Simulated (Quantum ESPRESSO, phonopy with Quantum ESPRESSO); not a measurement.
# NaF (Fm-3m): a volume series of phonon spectra, part 6 of 8

Aim: how the vibrations of NaF shift with volume, and the expansion that follows.

Measurements to reproduce:
- volume expansion coefficient 95.1 1e-6/K and heat capacity C_P per formula unit 46.9 J/mol/K near room temperature (given in “High-Throughput Prediction of Finite-Temperature Properties using the Quasi-Harmonic Approximation”, 2016, arXiv:1603.06924)
- volume expansion coefficient 102.6 1e-6/K near room temperature (given in “Descriptors for thermal expansion in solids”, 2017, arXiv:1701.03966)

Quantum ESPRESSO 7.5; DFT LDA, scalar-relativistic, plane waves, GBRV ultrasoft pseudopotentials.

So far. Step 5 (Born charges and dielectric tensor): The Born charges sum to zero within 0.0034 e; the rest is removed before use. Acoustic frequencies in this log differ from zero by the error of the sum rule, which ph.x does not impose. Step 6 (A displaced supercell, k-mesh 4×4×4): At this level the gap is 6.34 eV on the k-mesh of the self-consistent run, which can miss the band edges.

## (8) Lattice dynamics at this volume, k-mesh 8×8×8, supercell k mesh 4×4×4

This step: DFT LDA, scalar-relativistic, plane waves, GBRV ultrasoft pseudopotentials (phonopy with Quantum ESPRESSO 4.10.0 / 7.5).

The job ended after 31 s (8 threads of AMD EPYC 9R45, shared host; 3.8 min of CPU time).

Numbers from this step:

| Property | Result |
| --- | --- |
| point group | m-3m |
| highest frequency | 427.8 cm⁻¹ |
| Debye temperature from the second moment | 464 K |
| lowest frequency on the path | 0 cm⁻¹ |
| zero-point energy | 0.08923 eV/cell |
| Γ frequencies | 0, 0, 0, 277.7, 277.7, 277.7 cm⁻¹ (negative: imaginary) |

Phonopy, LO-TO term from ph.x's tensors. The phonon branches at the labelled points (cm⁻¹):

```csv
point,branch 1,branch 2,branch 3,branch 4,branch 5,branch 6
Γ,0,0,0,278,278,428
halfway,103,103,221,286,286,358
X,142,142,264,292,292,313
halfway,148,167,256,287,293,311
U,162,220,234,270,291,307
jump to K,162,220,234,270,291,307
halfway,123,159,209,239,289,375
Γ,0,0,0,278,278,428
halfway,120,120,178,261,261,401
L,198,198,222,222,316,320
halfway,189,196,250,252,297,304
W,208,208,226,246,303,303
halfway,164,176,248,279,296,310
X,142,142,264,292,292,313
```

The phonon branches as a text plot (rows in cm⁻¹):

```
    419 |**                        *********
    401 |  **                    **         *
    383 |    *                  *            **
    365 |     **                               *
    348 |                     **                *
    330 |       **
    312 |         ************                   ******    ******
    294 |     ************* *****               *     ***********
    276 |*****    ***   ****     ***********                 **
    258 |       **   ****  ***   ****       ****      ***  ** ***
    241 |                **   ***              *    **  ***  *
    223 |     **          * ****             ** ****      ***
    205 |                * *    *                ***  *******
    187 |               *   ****            *   * ******    *
    169 |    *         *  **     **            *             **
    152 |             ****    ***            **               ***
    134 |         ****                     *
    116 |  **   **              *****       *
     98 |     **                 **      ***
     80 |    *                     **
     62 | ***                      ***   **
     45 |                            *  *
     27 | *                          *  *
      9 |*                            **
         Γ           X  U|K            Γ         L        W     X
```

Harmonic. Thermo, by row:

```
T (K)  F_vib (meV/atom)  S (J/mol-atom/K)  C_V (J/mol-atom/K)
    0             44.62                 0                   0
   50             44.52             0.801               2.499
  100             43.14             4.998               10.58
  150             39.13             10.47               16.27
  200             32.34             15.63               19.39
  250             23.04             20.16               21.15
  300             11.55             24.12               22.21
  350             -1.87              27.6               22.89
  400            -16.99             30.69               23.35
  450            -33.62             33.46               23.67
  500            -51.62             35.96                23.9
  550            -70.86             38.25               24.08
  600            -91.23             40.35               24.21
  650            -112.7             42.29               24.32
  700            -135.1              44.1                24.4
  750            -158.3             45.78               24.47
  800            -182.5             47.37               24.53
  850            -207.4             48.85               24.57
  900            -233.1             50.26               24.61
  950            -259.5             51.59               24.65
 1000            -286.6             52.86               24.68
```

The modes has structure finer than the step of the table below, so its rows give means over 10 cm⁻¹, whole bins alone (the curve runs from -10 to 450 cm⁻¹). Peaks (cm⁻¹: height): F 172.1: 0.00859, 232.9: 0.0219, 290.7: 0.0272, 305.1: 0.0263; Na 198.2: 0.0222, 293.6: 0.0227.

Phonopy on the run's constants, 21x21x21 mesh, Gaussian sigma 3.3 cm⁻¹. Table of modes by wavenumber; means over each step; values in 1/cm⁻¹/cell:

| wavenumber (cm⁻¹) | F | Na |
| --- | --- | --- |
| 0 | 1.5e-5 | 1.5e-5 |
| 10 | 3.0e-6 | 3.0e-6 |
| 20 | 9.2e-5 | 1.1e-4 |
| 30 | 1.3e-4 | 1.6e-4 |
| 40 | 3.4e-4 | 4.0e-4 |
| 50 | 4.0e-4 | 4.9e-4 |
| 60 | 7.2e-4 | 8.8e-4 |
| 70 | 9.0e-4 | 0.00110 |
| 80 | 0.00132 | 0.00163 |
| 90 | 0.00158 | 0.00196 |
| 100 | 0.00222 | 0.00279 |
| 110 | 0.00274 | 0.00349 |
| 120 | 0.00353 | 0.00457 |
| 130 | 0.00456 | 0.00603 |
| 140 | 0.00662 | 0.00903 |
| 150 | 0.00783 | 0.0110 |
| 160 | 0.00820 | 0.0123 |
| 170 | 0.00841 | 0.0135 |
| 180 | 0.00813 | 0.0153 |
| 190 | 0.00735 | 0.0187 |
| 200 | 0.00618 | 0.0191 |
| 210 | 0.00454 | 0.0111 |
| 220 | 0.0104 | 0.00695 |
| 230 | 0.0208 | 0.0105 |
| 240 | 0.0170 | 0.0129 |
| 250 | 0.0164 | 0.0133 |
| 260 | 0.0178 | 0.0153 |
| 270 | 0.0185 | 0.0174 |
| 280 | 0.0227 | 0.0198 |
| 290 | 0.0263 | 0.0215 |
| 300 | 0.0246 | 0.0165 |
| 310 | 0.0166 | 0.00784 |
| 320 | 0.00647 | 0.00366 |
| 330 | 0.00486 | 0.00335 |
| 340 | 0.00403 | 0.00303 |
| 350 | 0.00334 | 0.00261 |
| 360 | 0.00317 | 0.00255 |
| 370 | 0.00270 | 0.00221 |
| 380 | 0.00232 | 0.00191 |
| 390 | 0.00204 | 0.00169 |
| 400 | 0.00172 | 0.00143 |
| 410 | 0.00134 | 0.00111 |
| 420 | 8.2e-4 | 6.8e-4 |
| 430 | 1.6e-4 | 1.3e-4 |
| 440 | 3.0e-7 | 2.0e-7 |

No LO-TO term. The modes at Γ (shares of kinetic energy by element, %):

```csv
mode,frequency (cm⁻¹),symmetry,Na %,F %
1,0.0,T1u,55,45
2,0.0,T1u,55,45
3,0.0,T1u,55,45
4,277.7,T1u,45,55
5,277.7,T1u,45,55
6,277.7,T1u,45,55
```

Displacements in mode 4 (277.7 cm⁻¹), the largest set to 1:
```
Na1 -0.83  0.00  0.00
F2   1.00  0.00  0.00
```

No mode is imaginary beyond numerical noise along the path.

The time given is that of the 2 pw.x runs on displaced cells behind this step.

## (9) Ground state at this cell, V/V0 1.015

A tight ground state at this cell gives the energy of this member; its pressure is the stress at this cutoff, which can carry an offset from the finite basis.

This step: DFT LDA, scalar-relativistic, plane waves, GBRV ultrasoft pseudopotentials (Quantum ESPRESSO 7.5).

System of this step: NaF. The structure is cubic, space group Fm-3m (No. 225). The conventional cell has a = 4.545 Å, b = 4.545 Å, c = 4.545 Å, α = 90.00°, β = 90.00°, γ = 90.00°. Nearest to Na lie 6 F at 2.27 Å. F has 6 Na at 2.27 Å nearest. Farther neighbours and most contacts between anions are not listed.

scf.in reads:

```
&CONTROL
  calculation = 'scf'
  prefix      = 'x'
  outdir      = './tmp'
  pseudo_dir  = './pseudo'
  tprnfor     = .true.
  tstress     = .true.
/
&SYSTEM
  ibrav       = 0
  nat         = 2
  ntyp        = 2
  ecutwfc     = 45.0
  ecutrho     = 270.0
  occupations = 'fixed'
  nbnd        = 10
/
&ELECTRONS
  conv_thr         = 1.0d-12
  mixing_beta      = 0.7
  electron_maxstep = 100
/
ATOMIC_SPECIES
 Na     22.9898  Na.upf
 F      18.9984  F.upf
CELL_PARAMETERS angstrom
     0.000000000    2.272748964    2.272748964
     2.272748964    0.000000000    2.272748964
     2.272748964    2.272748964    0.000000000
ATOMIC_POSITIONS crystal
 Na     0.000000000   0.000000000   0.000000000
 F      0.500000000   0.500000000   0.500000000
K_POINTS automatic
 8 8 8 0 0 0
```

The run is started by

```bash
OMP_NUM_THREADS=1 mpirun -n 8 pw.x -nk 8 -in scf.in > scf.out
```

Output:

```text
[banner, memory and clock lines left out]
Program PWSCF v.7.5

     Message from routine setup:
     using ibrav=0 with symmetry is DISCOURAGED, use correct ibrav instead

     G-vector sticks info

     bravais-lattice index     =            0
     lattice parameter (alat)  =       6.0739  a.u.
     unit-cell volume          =     158.4459 (a.u.)^3
     number of atoms/cell      =            2
     number of atomic types    =            2
     number of electrons       =        16.00
[...]
atom    2 type  2   force =     0.00000000    0.00000000    0.00000000

     Total force =     0.000000     Total SCF correction =     0.000000

     Computing stress (Cartesian axis) and pressure

          total   stress  (Ry/bohr**3)                   (kbar)     P=       -8.86
  -0.00006025  -0.00000000  -0.00000000           -8.86       -0.00       -0.00
  -0.00000000  -0.00006025  -0.00000000           -0.00       -8.86       -0.00
  -0.00000000  -0.00000000  -0.00006025           -0.00       -0.00       -8.86

     XML data file, charge density, pseudopotentials, collected wavefunctions
[key lines of the parts left out:]
!    total energy              =    -143.93144372 Ry
convergence has been achieved in  11 iterations
```

The job ended after 1.3 s (8 MPI ranks; 9 s of CPU time).

At this level the gap is 6.25 eV on the k-mesh of the self-consistent run, which can miss the band edges.

## (10) Born charges and dielectric tensor

In a polar crystal the Born charges and ε∞ give the long-range dipole term that a finite supercell misses. They are those of this k-mesh and were not tested on a denser one; where the gap is small they converge slowly, and the LO modes with them.

ph.in reads:

```
phonons
&INPUTPH
  prefix = 'x'
  outdir = './tmp'
  fildyn = 'x.dyn'
  tr2_ph = 1.0d-18
  epsil  = .true.
/
0.000000000 0.000000000 0.000000000
```

scf.in is that of step 9.

The run is started by

```bash
OMP_NUM_THREADS=1 mpirun -n 8 ph.x -nk 8 -in ph.in > ph.out
```

Output:

```text
[banner, memory and clock lines left out]
Program PHONON v.7.5

     ./tmp/x.save/

     IMPORTANT: XC functional enforced from input :
     Exchange-correlation= PZ
                           (   1   1   0   0   0   0   0)
     Any further DFT definition will be discarded
     Please, verify this is what you really want

     G-vector sticks info

     Reading collected, re-writing distributed wavefunctions in ./tmp/

     Number and degeneracy of irreps per q-point
       N         xq(1)         xq(2)         xq(3)   N irreps
[...]
freq (    1) =      -0.290878 [THz] =      -9.702643 [cm-1]
     freq (    2) =      -0.290878 [THz] =      -9.702643 [cm-1]
     freq (    3) =      -0.290878 [THz] =      -9.702643 [cm-1]
     freq (    4) =       8.031688 [THz] =     267.908289 [cm-1]
     freq (    5) =       8.031688 [THz] =     267.908289 [cm-1]
     freq (    6) =       8.031688 [THz] =     267.908289 [cm-1]
 **************************************************************************

     Mode symmetry, O_h (m-3m)  point group:

     freq (   1-   3) =         -9.7  [cm-1]   --> T_1u G_15  G_4- I
     freq (   4-   6) =        267.9  [cm-1]   --> T_1u G_15  G_4- I
```

The job ended after 5.7 s (8 MPI ranks; 43 s of CPU time).

ε∞:

```
1.92 0.00 0.00
0.00 1.92 0.00
0.00 0.00 1.92
```

The Born charges sum to zero within 0.0034 e; the rest is removed before use. Acoustic frequencies in this log differ from zero by the error of the sum rule, which ph.x does not impose.

## (11) Forces on a displaced cell, k-mesh 4×4×4

One atom (for the harmonic constants) or a pair of atoms (for the cubic ones) is moved by a few hundredths of an ångström; the forces on all atoms give a column of force constants. The threshold is tight because the forces are small.

System of this step: NaF. It takes space group Imm2 (No. 44, orthorhombic). Conventional cell: a = 6.428 Å, b = 9.091 Å, c = 6.428 Å, α = 90.00°, β = 90.00°, γ = 90.00°. Nearest to Na lie 6 F at 2.26 to 2.29 Å. Nearest to Na lie 6 F at 2.27 Å. F has 6 Na at 2.27 Å nearest. Farther neighbours and most contacts between anions are not listed.

disp-00001.in reads:

```
&CONTROL
  calculation = 'scf'
  prefix      = 'x'
  outdir      = './tmp'
  pseudo_dir  = './pseudo'
  tprnfor     = .true.
  disk_io     = 'none'
/
&SYSTEM
  ibrav       = 0
  nat         = 16
  ntyp        = 2
  ecutwfc     = 45.0
  ecutrho     = 270.0
  occupations = 'fixed'
  nbnd        = 66
/
&ELECTRONS
  conv_thr         = 1.0d-11
  mixing_beta      = 0.7
  electron_maxstep = 100
/
ATOMIC_SPECIES
 Na     22.9898  Na.upf
 F      18.9984  F.upf
CELL_PARAMETERS angstrom
     0.000000000    4.545497928    4.545497928
     4.545497928    0.000000000    4.545497928
     4.545497928    4.545497928    0.000000000
ATOMIC_POSITIONS crystal
 Na     0.003111240   0.000000000   0.000000000
 Na     0.500000000   0.000000000   0.000000000
 Na     0.000000000   0.500000000   0.000000000
 Na     0.500000000   0.500000000   0.000000000
 Na     0.000000000   0.000000000   0.500000000
 Na     0.500000000   0.000000000   0.500000000
 Na     0.000000000   0.500000000   0.500000000
 Na     0.500000000   0.500000000   0.500000000
 F      0.250000000   0.250000000   0.250000000
 F      0.750000000   0.250000000   0.250000000
 F      0.250000000   0.750000000   0.250000000
 F      0.750000000   0.750000000   0.250000000
 F      0.250000000   0.250000000   0.750000000
 F      0.750000000   0.250000000   0.750000000
 F      0.250000000   0.750000000   0.750000000
 F      0.750000000   0.750000000   0.750000000
K_POINTS automatic
 4 4 4 0 0 0
```

The run is started by

```bash
OMP_NUM_THREADS=1 mpirun -n 4 pw.x -nk 4 -in disp-00001.in > disp-00001.out
```

Output:

```text
[banner, memory and clock lines left out]
Program PWSCF v.7.5

     Message from routine setup:
     using ibrav=0 with symmetry is DISCOURAGED, use correct ibrav instead

     G-vector sticks info

     bravais-lattice index     =            0
     lattice parameter (alat)  =      12.1477  a.u.
     unit-cell volume          =    1267.5672 (a.u.)^3
     number of atoms/cell      =           16
     number of atomic types    =            2
     number of electrons       =       128.00
[...]
atom    1 type  1   force =     0.00000000   -0.00246465   -0.00246465
     atom    2 type  1   force =     0.00000000    0.00070462    0.00070462
     atom    3 type  1   force =     0.00046457   -0.00009336    0.00023991
[...]
atom   15 type  2   force =     0.00000368    0.00014007    0.00014007
     atom   16 type  2   force =     0.00000246   -0.00006949   -0.00006949

     Total force =     0.003976     Total SCF correction =     0.000000
     Message from routine punch:
     Nothing written, as per user request (disk_io='none')
[key lines of the parts left out:]
!    total energy              =   -1151.45148174 Ry
convergence has been achieved in  12 iterations
```

The job ended after 25 s (4 MPI ranks; 1.7 min of CPU time).

## (12) Lattice dynamics at this volume, k-mesh 8×8×8, supercell k mesh 4×4×4 (run 2)

This step: DFT LDA, scalar-relativistic, plane waves, GBRV ultrasoft pseudopotentials (phonopy with Quantum ESPRESSO 4.10.0 / 7.5).

Wall time 28 s (8 threads); 3.5 min of CPU time.

Phonopy, LO-TO term from ph.x's tensors. Phonon branches along the path, in cm⁻¹:

```
    point  branch 1  branch 2  branch 3  branch 4  branch 5  branch 6
        Γ         0         0         0       268       268       421
  halfway       103       103       213       276       276       353
        X       143       143       262       282       282       302
  halfway       147       166       255       277       283       300
        U       160       218       233       261       282       296
jump to K       160       218       233       261       282       296
  halfway       124       154       203       232       279       369
        Γ         0         0         0       268       268       421
  halfway       117       117       175       253       253       394
        L       192       192       215       215       311       314
  halfway       185       193       243       246       290       296
        W       208       208       220       240       292       292
  halfway       164       174       248       270       285       299
        X       143       143       262       282       282       302
```

The phonon branches as a text plot (rows in cm⁻¹):

```
    412 |**                        *********
    394 |  **                    **         *
    377 |    *                  *            **
    359 |     **                               *
    342 |                     **                *
    324 |       **
    307 |         *******   **                   *****       ****
    289 |          *************                *    ************
    272 |************  *** *    ***********                  ***
    254 |       **   **** ****   ****      **  *      ***   *****
    237 |                ***  ***            ***    *** *****
    219 |     **          * ****             ** *****    ***
    202 |                * *    *                     *******
    184 |               *   ****                ********    *
    167 |    *         *  **     **         *  *             **
    149 |          *******    ***            **               ***
    131 |         *             *          *
    114 |  **   **               ****       *
     96 |     **                 **      ***
     79 |    *                     **
     61 | ***                      ***   **
     44 |                            *  *
     26 | *                          *  *
      9 |*                            **
         Γ           X  U|K            Γ         L        W     X
```

No mode is imaginary beyond numerical noise along the path. The highest zone-centre mode (no LO–TO term) moved by -3.4 % for a volume change of +1.5 %.

The time given is that of the 2 pw.x runs on displaced cells behind this step.

## (13) Ground state at this cell, V/V0 0.985

A tight ground state at this cell gives the energy of this member; its pressure is the stress at this cutoff, which can carry an offset from the finite basis.

This step: DFT LDA, scalar-relativistic, plane waves, GBRV ultrasoft pseudopotentials (Quantum ESPRESSO 7.5).

System of this step: NaF. The structure is cubic, space group Fm-3m (No. 225). Conventional cell: a = 4.500 Å, b = 4.500 Å, c = 4.500 Å, α = 90.00°, β = 90.00°, γ = 90.00°. Na has 6 F at 2.25 Å nearest. Nearest to F lie 6 Na at 2.25 Å. Farther neighbours and most contacts between anions are not listed.

Edit scf.in of step 10 so:

```diff
@@ -26,5 +26,5 @@
 CELL_PARAMETERS angstrom
-     0.000000000    2.272748964    2.272748964
-     2.272748964    0.000000000    2.272748964
-     2.272748964    2.272748964    0.000000000
+     0.000000000    2.250133046    2.250133046
+     2.250133046    0.000000000    2.250133046
+     2.250133046    2.250133046    0.000000000
 ATOMIC_POSITIONS crystal
```

The run is started by

```bash
OMP_NUM_THREADS=1 mpirun -n 8 pw.x -nk 8 -in scf.in > scf.out
```

Output:

```text
[banner, memory and clock lines left out]
Program PWSCF v.7.5

     Message from routine setup:
     using ibrav=0 with symmetry is DISCOURAGED, use correct ibrav instead

     G-vector sticks info

     bravais-lattice index     =            0
     lattice parameter (alat)  =       6.0134  a.u.
     unit-cell volume          =     153.7628 (a.u.)^3
     number of atoms/cell      =            2
     number of atomic types    =            2
     number of electrons       =        16.00
[...]
atom    2 type  2   force =    -0.00000000    0.00000000    0.00000000

     Total force =     0.000000     Total SCF correction =     0.000000

     Computing stress (Cartesian axis) and pressure

          total   stress  (Ry/bohr**3)                   (kbar)     P=        9.59
   0.00006519  -0.00000000   0.00000000            9.59       -0.00        0.00
  -0.00000000   0.00006519   0.00000000           -0.00        9.59        0.00
   0.00000000   0.00000000   0.00006519            0.00        0.00        9.59

     XML data file, charge density, pseudopotentials, collected wavefunctions
[key lines of the parts left out:]
!    total energy              =    -143.93141360 Ry
convergence has been achieved in  11 iterations
```

Run time: 1.3 s. Hardware: 8 MPI ranks; 9 s of CPU time.

The run ends at a pressure of 0.96 GPa.

(Continued in part 7 of 8.)

[Logs are printed without paths, hosts, clocks, repeated set-up lines and the standing remarks that a program may print on its own settings, such as how far it seeks lower states.]

[Hosts, paths, dates, database ids (printed as entryN), source tags and the programs' standing remarks are cut or masked in the printed files.]

[A step with changed settings may run another functional than the one named; its input shows which.]

[Of the runs on displaced cells, only some may be shown.]
